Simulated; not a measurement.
# Te4Pt3 (R-3m) as a reference phase

Wanted: Te4Pt3 (R-3m) at rest, in the settings of the defect cells.

Method: plane-wave PAW DFT, PBEsol; relaxation of a reference phase for chemical potentials; PAW set soft_1.

## (1) Set-up

The structure is trigonal, space group R-3m (No. 166). Conventional cell: a = 4.005 Å, b = 4.005 Å, c = 36.940 Å, α = 90.00°, β = 90.00°, γ = 120.00°. Nearest to Te lie 3 Pt at 2.61 Å. Nearest to Te lie 3 Pt at 2.69 Å. Pt has 3 Te at 2.61 Å and 3 Pt at 2.74 Å nearest. Pt has 6 Te at 2.69 Å nearest. Farther neighbours and most contacts between anions are not listed.

## (2) Reference phase

Cell and atoms are relaxed together, until forces and stress fall under their thresholds.

pbesol/input.yaml reads:

```yaml
crystal:
  lattice:
    - [2.0022726, 1.1560126, 12.3133257]
    - [-2.0022726, 1.1560126, 12.3133257]
    - [0.0, -2.3120253, 12.3133257]
  atoms:
    - { symbol: Te, position: [0.05279827, 0.05279827, 0.05279827] }
    - { symbol: Te, position: [0.94720173, 0.94720173, 0.94720173] }
    - { symbol: Te, position: [0.20407393, 0.20407393, 0.20407393] }
    - { symbol: Te, position: [0.79592607, 0.79592607, 0.79592607] }
    - { symbol: Pt, position: [0.3532395, 0.3532395, 0.3532395] }
    - { symbol: Pt, position: [0.5, 0.5, 0.5] }
    - { symbol: Pt, position: [0.6467605, 0.6467605, 0.6467605] }
basis:
  ecutwfc: 420
  xc_grid: 2
hamiltonian:
  xc: pbesol
  pseudopotentials: { kind: paw, paw: { folder: soft_1 }, xc_functional: pbe }
kpoints:
  mp_grid: { grid: [11, 11, 11] }
scf:
  occupations: { method: fermi_dirac, width: 0.05 }
  max_iter: 150
output:
  forces: true
  stress: true
relax:
  f_tol: 0.01
  max_steps: 60
  cell: {}
checkpoint:
  write: "../pbesol.run"
  compress: false
  write_wavefunctions: false
  write_every: 100000
```

The run is started by

```sh
dft run input.yaml --threads 4 --pin off --max-ram 7536MiB --backend cpu --events-out ev --progress --plain --runs-dir out
```

Numbers of over 12 decimals in the logs are rounded to 6 here.

The log of the run:

```text
[... repeated set-up lines and file paths are left out, and long positions are rounded to six places ...]
basis.fft_grid_basis auto: the FFT boxes are laid along the combinations [[1, 0, -1], [0, 1, -1], [0, 0, 1]] of the cell's own vectors, 4.005, 4.005 and 12.529 Å long. The dense box has 27×27×90 points. [...]
Engine: dft, aarch64-unknown-linux-gnu
Pseudopotentials: kind: paw
Pseudopotential: Te, paw, valence charge 16, recommended cutoff 420 eV (normal), soft_1/Te.paw
Pseudopotential: Pt, paw, valence charge 18, recommended cutoff 420 eV (normal), soft_1/Pt.paw
Functional definition: PBEsol
  exchange = pbesol_x
  correlation = pbesol_c
Crystal: 7 atoms, lattice volume = 171.006 Å³
Basis set: ecut = 420 eV, 3359 PW (Γ), FFT grids on a1−a3, a2−a3, a3, exchange–correlation on 54×54×180 points (8 copies of the dense FFT grid, shifted against one another)
Bands: 71, of which v1, the nominal top of the filled ones, is band 59 counted from 1 (58 counted from 0)
Symmetry: 12 space group operations
Space group: R-3m (ITA 166), of the structure as read, at distance tolerance 5.6e-5 Å
k-points: 146 of 1331
Non-local potential: Te, projectors of the file, l = 0: 2, l = 1: 2, l = 2: 2, l = 3: 1
Non-local potential: Pt, projectors of the file, l = 0: 3, l = 1: 2, l = 2: 2, l = 3: 1
PAW form: soft (Blöchl's): semilocal exchange-correlation on the pseudo side does not see the compensation charge
PAW frozen core: Te, regenerated for the run's functional, and the local potential with it (the file was generated under x = pbe(κ = 0.804, μ = 0.219515), c = pbe(β = 0.066725))
PAW frozen core: Pt, regenerated for the run's functional, and the local potential with it (the file was generated under x = pbe(κ = 0.804, μ = 0.219515), c = pbe(β = 0.066725))
PAW one-centre angular grid: Te, 590 points (default); XC on 64 Gauss nodes
PAW one-centre angular grid: Pt, 590 points (default); XC on 64 Gauss nodes
Initial density: superposition of atomic densities (chi_scale 0.1, normalization cell, long waves kept (reshape's long-wave potential 0.41 eV rms))
Initial wavefunctions: pseudopotential atomic-orbital guess
Functional: x = pbesol(κ = 0.804, μ = 0.123457), c = pbesol(β = 0.046)
SCF iter   1: F=—  HF=-64768.051429 eV  |F-HF|=—  |Δ(HF+E_count)|=         —  Δρ=7.89e-2  dr2=1.84e1  ethr=3.10e-3  ⟨swp⟩=6.8  Hψ=40736  notcnv=0  defer=126
preconditioner: auto → LDOS  [metal: Δε(μ)=0.009 eV  Ē_g=8.391 eV  σ=0.050 eV  W_gap=0.04  n_scr=52 (ndim 8)  ℏωp=20.9 eV  f_vac=0.014  D(μ)=2.63/eV (n_scr^D=6)  β→1.0]
SCF iter   2: F=—  HF=-64767.182818 eV  |F-HF|=—  |Δ(HF+E_count)|=   8.69e-1  Δρ=6.39e-2  dr2=8.98e0  ethr=3.10e-3  ⟨swp⟩=3.4  Hψ=24173  notcnv=0  defer=633
SCF iter   3: F=—  HF=-64765.196217 eV  |F-HF|=—  |Δ(HF+E_count)|=    1.99e0  Δρ=8.09e-3  dr2=1.23e-1  ethr=3.10e-3  ⟨swp⟩=3.0  Hψ=21793  notcnv=0  defer=644
SCF iter   4: F=—  HF=-64765.165936 eV  |F-HF|=—  |Δ(HF+E_count)|=   3.03e-2  Δρ=1.88e-3  dr2=7.87e-3  ethr=1.04e-4  ⟨swp⟩=2.2  Hψ=20323  notcnv=0  defer=650
SCF iter   5: F=—  HF=-64765.164248 eV  |F-HF|=—  |Δ(HF+E_count)|=   1.69e-3  Δρ=4.31e-4  dr2=2.65e-4  ethr=6.67e-6  ⟨swp⟩=2.1  Hψ=15593  notcnv=0  defer=650
SCF iter   6: F=—  HF=-64765.164277 eV  |F-HF|=—  |Δ(HF+E_count)|=   2.90e-5  Δρ=1.07e-4  dr2=2.99e-5  ethr=2.25e-7  ⟨swp⟩=2.2  Hψ=14219  notcnv=0  defer=650
SCF iter   7: F=—  HF=-64765.164358 eV  |F-HF|=—  |Δ(HF+E_count)|=   8.14e-5  Δρ=3.58e-5  dr2=2.34e-6  ethr=2.54e-8  ⟨swp⟩=2.8  Hψ=17909  notcnv=0  defer=650
SCF iter   8: F=—  HF=-64765.164359 eV  |F-HF|=—  |Δ(HF+E_count)|=   3.74e-7  Δρ=9.00e-6  dr2=1.69e-7  ethr=1.98e-9  ⟨swp⟩=2.0  Hψ=13088  notcnv=0  defer=650
SCF iter   9: F=-64765.164359 eV  HF=-64765.164359 eV  |F-HF|=5.82e-10  |Δ(HF+E_count)|=   3.52e-8  Δρ=2.90e-6  dr2=1.31e-8  ethr=8.47e-11  ⟨swp⟩=4.0  Hψ=32100  notcnv=0
SCF 1 converged in 9 iterations: F = -64765.164359 eV  dr2 = 1.31e-8
  greatest PAW one-centre occupation: 1.000 electrons in one spin orbital (limit 2), on the Pt atom at site 5 (counted from 0), in its partial waves of l = 0
relax step   1: F+E_penalty+E_count = -64765.16435865 eV  Δ(F+E_penalty+E_count) = +0.000e0 eV  max|allowed force component| = 1.092e-1 eV/Å  Δτ_max = 0.0000 Å  P = -2.360 GPa  Ω = 171.006 Å³  (9 SCF iters, dr2 threshold 1.00e-7 eV, accepted)
[... the SCF cycles and remarks between the steps are left out from here to the last step ...]
relax step   2: F+E_penalty+E_count = -64765.17432068 eV  Δ(F+E_penalty+E_count) = -9.962e-3 eV  max|allowed force component| = 1.905e-1 eV/Å  Δτ_max = 0.1044 Å  P = +4.009 GPa  Ω = 156.397 Å³  energy of the carried Pulay correction = +4.645e-3 eV  (8 SCF iters, dr2 threshold 7.00e-7 eV, accepted)
relax step   3: F+E_penalty+E_count = -64765.24129936 eV  Δ(F+E_penalty+E_count) = -6.698e-2 eV  max|allowed force component| = 1.433e-2 eV/Å  Δτ_max = 0.0417 Å  P = -0.259 GPa  Ω = 163.652 Å³  energy of the carried Pulay correction = +2.287e-3 eV  (6 SCF iters, dr2 threshold 7.00e-7 eV, accepted)
relax step   4: F+E_penalty+E_count = -64765.24681009 eV  Δ(F+E_penalty+E_count) = -5.511e-3 eV  max|allowed force component| = 4.503e-2 eV/Å  Δτ_max = 0.0082 Å  P = -0.347 GPa  Ω = 162.969 Å³  energy of the carried Pulay correction = +2.505e-3 eV  (4 SCF iters, dr2 threshold 7.00e-7 eV, accepted)
relax step   5: F+E_penalty+E_count = -64765.24869784 eV  Δ(F+E_penalty+E_count) = -1.888e-3 eV  max|allowed force component| = 4.406e-2 eV/Å  Δτ_max = 0.0034 Å  P = -0.054 GPa  Ω = 162.152 Å³  energy of the carried Pulay correction = +2.766e-3 eV  (4 SCF iters, dr2 threshold 7.00e-7 eV, accepted)
relax step   6: F+E_penalty+E_count = -64765.24886172 eV  Δ(F+E_penalty+E_count) = -1.639e-4 eV  max|allowed force component| = 1.508e-2 eV/Å  Δτ_max = 0.0040 Å  P = +0.009 GPa  Ω = 162.116 Å³  energy of the carried Pulay correction = +2.778e-3 eV  (5 SCF iters, dr2 threshold 1.21e-7 eV, accepted)
relax step   7: F+E_penalty+E_count = -64765.24886961 eV  Δ(F+E_penalty+E_count) = -7.885e-6 eV  max|allowed force component| = 2.534e-4 eV/Å  Δτ_max = 0.0011 Å  P = -0.001 GPa  Ω = 162.141 Å³  energy of the carried Pulay correction = +2.770e-3 eV  (4 SCF iters, dr2 threshold 1.42e-8 eV, accepted)
Basis set: ecut = 420 eV, 3165 PW (Γ), FFT grids on a1−a3, a2−a3, a3, exchange–correlation on 54×54×160 points (8 copies of the dense FFT grid, shifted against one another)
Initial wavefunctions: pseudopotential atomic-orbital guess (no wavefunctions were taken with the density)
iter 1 solved again at ethr=1.80e-7 eV; its pass at ethr=3.10e-3 eV (dr2=2.13e-4 eV) is discarded
SCF iter   1: F=—  HF=-64765.246160 eV  |F-HF|=—  |Δ(HF+E_count)|=         —  Δρ=1.08e-4  dr2=3.68e-6  ethr=1.80e-7  ⟨swp⟩=3.4  Hψ=67471  notcnv=0
SCF iter   2: F=—  HF=-64765.246158 eV  |F-HF|=—  |Δ(HF+E_count)|=   2.10e-6  Δρ=2.95e-5  dr2=1.33e-6  ethr=3.12e-9  ⟨swp⟩=2.0  Hψ=18965  notcnv=0
SCF iter   3: F=—  HF=-64765.246158 eV  |F-HF|=—  |Δ(HF+E_count)|=   4.35e-7  Δρ=1.20e-5  dr2=3.09e-7  ethr=1.13e-9  ⟨swp⟩=2.0  Hψ=18537  notcnv=0
SCF iter   4: F=—  HF=-64765.246158 eV  |F-HF|=—  |Δ(HF+E_count)|=   8.26e-8  Δρ=2.41e-6  dr2=9.40e-9  ethr=2.62e-10  ⟨swp⟩=2.8  Hψ=18219  notcnv=0
SCF iter   5: F=—  HF=-64765.246158 eV  |F-HF|=—  |Δ(HF+E_count)|=   2.52e-9  Δρ=5.73e-7  dr2=6.01e-10  ethr=7.97e-12  ⟨swp⟩=2.0  Hψ=17210  notcnv=0
SCF iter   6: F=-64765.246158 eV  HF=-64765.246158 eV  |F-HF|=0.00e0  |Δ(HF+E_count)|=  5.09e-11  Δρ=1.32e-7  dr2=3.35e-11  ethr=1.00e-12  ⟨swp⟩=5.0  Hψ=34987  notcnv=0
SCF 8 converged in 6 iterations: F = -64765.246158 eV  dr2 = 3.35e-11
relax step   8: F+E_penalty+E_count = -64765.24615783 eV  Δ(F+E_penalty+E_count) = +2.712e-3 eV  max|allowed force component| = 2.509e-4 eV/Å  Δτ_max = 0.0000 Å  P = +0.001 GPa  Ω = 162.141 Å³  stress off target by 6.37e-3 GPa  SCF on the basis re-selected at this cell (its energy is not comparable with the rows above)  (6 SCF iters)
basis re-selected at this cell: Δ(F+E_penalty+E_count) = +2.712e-3 eV, ΔP = +0.002 GPa vs the last step (what re-selecting the basis moved, of the pressure what is left beyond the Pulay correction that the steps carried, after the strain that the cell walked [...]
SCF converged after 6 iterations
Free energy (F): -64765.246158 eV
Harris-Foulkes:  -64765.246158 eV  (|F-HF|=0.00e0)
Internal energy: -64765.227945 eV  (E = F + TS)
E sigma→0 (E₀):  -64765.237051 eV
Entropy (-TS):   -0.018213 eV (-2.602 meV/atom)
Fermi energy:    14.216582 eV
--- Per-component energies (eV) ---
  E_band       = -1618.894774
  E_kinetic    = 2486.758347
  E_local      = -12896.077574  (includes V_loc(G=0)·N_el)
  E_nonlocal   = 891.623591
  E_hartree    = 5833.449012
  E_xc         = -1183.118428
  E_vxc        = -1225.597098  (∫ρ·V_xc dr)
  E_paw        = -46410.507215  (= ΣΔE_a)
  E_vpaw       = -2542.503963  (= ΣTr[D̂ρ^β])
  E_aug_tail   = 0.003687  (compensation charges beyond the density's cutoff)
  E_ewald      = -13489.719703
  E_core_change = 2.360339  (= ΣΔE_core)
  E_smearing   = -0.018213  (= −TS)
  E_closure    = -0.000000  (closes the sum)
  Σ components = -64765.246158   (vs F -64765.246158, Δ=0.00e0)
--- Forces (eV/Å), atoms counted from 1 ---
  atom   1  Te    -0.00000000    -0.00000000     0.00025086
  atom   2  Te     0.00000000     0.00000000    -0.00025086
  atom   3  Te     0.00000000    -0.00000000     0.00009797
  atom   4  Te    -0.00000000     0.00000000    -0.00009797
  atom   5  Pt    -0.00000000    -0.00000000     0.00002960
  atom   6  Pt    -0.00000000     0.00000000     0.00000000
  atom   7  Pt     0.00000000     0.00000000    -0.00002960
  max |Σ_I F_I| component: 5.78e-19 eV/Å
--- Stress (GPa, compression-positive) ---
        0.004791      -0.000000       0.000000
       -0.000000       0.004791       0.000000
        0.000000       0.000000      -0.006374
  P = ⅓ Tr σ = 0.0011 GPa (0.011 kbar)
--- Relaxed structure (7 steps of the walk, 7 accepted, 1 SCFs on fresh bases) ---
  F+E_penalty+E_count = -64765.24615783 eV   max|allowed force component| = 2.509e-4 eV/Å   (the final SCF, on the basis selected at the relaxed cell)
  cell:  # Å, volume = 162.1410 Å³
    - [1.997941, 1.153512, 11.725651]
    - [-1.997941, 1.153512, 11.725651]
    - [0, -2.307023, 11.725651]
  atoms:
    - { symbol: Te, position: [0.054786, 0.054786, 0.054786] }
    - { symbol: Te, position: [0.945214, 0.945214, 0.945214] }
    - { symbol: Te, position: [0.205521, 0.205521, 0.205521] }
    - { symbol: Te, position: [0.794479, 0.794479, 0.794479] }
    - { symbol: Pt, position: [0.353661, 0.353661, 0.353661] }
    - { symbol: Pt, position: [0.500000, 0.500000, 0.500000] }
    - { symbol: Pt, position: [0.646339, 0.646339, 0.646339] }
```

The job ended after 1.8 min (4 threads of Arm Neoverse V2, shared host; peak memory 1.4 GiB).

The steps of the relaxation:

| step | energy less that of the first step (eV) | largest force component (eV/Å) | pressure (GPa) | volume (Å³) |
| --- | --- | --- | --- | --- |
| 1 | 0.0000 | 0.1092 | -2.36 | 171.01 |
| 2 | -0.0100 | 0.1905 | 4.01 | 156.40 |
| 3 | -0.0769 | 0.0143 | -0.26 | 163.65 |
| 4 | -0.0825 | 0.0450 | -0.35 | 162.97 |
| 5 | -0.0843 | 0.0441 | -0.05 | 162.15 |
| 6 | -0.0845 | 0.0151 | 0.01 | 162.12 |
| 7 | -0.0845 | 0.0003 | 0.00 | 162.14 |
| 8* | -0.0818 | 0.0003 | 0.00 | 162.14 |

Relaxation steps marked * repeat the geometry before them on a plane-wave basis chosen anew for their cell, so energy and pressure can jump there.

The run keeps the 12 symmetry operations that it works with, so distortions that break them were not tested.

| conventional cell, symmetrised | before | after | change |
| --- | --- | --- | --- |
| a (Å) | 4.005 | 3.996 | -0.2 % |
| b (Å) | 4.005 | 3.996 | -0.2 % |
| c (Å) | 36.940 | 35.177 | -4.8 % |
| volume (Å³/atom) | 24.43 | 23.16 | -5.2 % |

The atoms that moved most (Å, as changes of fractional coordinates times the final cell):

| atom | dx | dy | dz | length |
| --- | --- | --- | --- | --- |
| Te1 | 0.000 | 0.000 | 0.070 | 0.070 |
| Te2 | 0.000 | 0.000 | -0.070 | 0.070 |
| Te4 | 0.000 | 0.000 | -0.051 | 0.051 |
| Te3 | 0.000 | 0.000 | 0.051 | 0.051 |
| Pt7 | 0.000 | 0.000 | -0.015 | 0.015 |
| Pt5 | 0.000 | 0.000 | 0.015 | 0.015 |

Final coordinates:

```xyz
7
Lattice="1.9979 1.1535 11.7257 -1.9979 1.1535 11.7257 0.0000 -2.3070 11.7257" Properties=species:S:1:pos:R:3 pbc="T T T"
Te    0.0000    0.0000    1.9272
Te    0.0000    0.0000   33.2498
Te    0.0000    0.0000    7.2296
Te    0.0000    0.0000   27.9474
Pt    0.0000    0.0000   12.4407
Pt    0.0000    0.0000   17.5885
Pt    0.0000    0.0000   22.7362
```

This step gave:

* energy per atom on the program's zero: -9252.1767 eV

The relaxation ends with a largest force component of 2.5e-4 eV/Å and a pressure of 0.00 GPa.

## (3) Results

```
formation energy from Te (trigonal tellurium) and Pt (fcc) : -0.381 eV/atom
volume per atom, start and end                             : 24.43 and 23.16 Å³
cell vectors at the end, lengths                           : 11.950, 11.950, 11.950 Å
```

What this shows: The cell shrank by 5.2 % in volume. From the first step to the last the energy fell by 0.082 eV, across changes of basis, and the largest move was 0.07 Å (Te1 and 1 other atom alike). The energy per atom is on the program's own zero and has a meaning only in differences between runs alike.

[Logs are printed without paths, hosts, clocks, repeated set-up lines and the standing remarks that a program may print on its own settings, such as how far it seeks lower states.]

[Elemental Th, Pa, Ac and Ra were run at their measured lattice, without relaxation.]

[Hosts, paths, dates, database ids (printed as entryN), source tags and the programs' standing remarks are cut or masked in the printed files.]
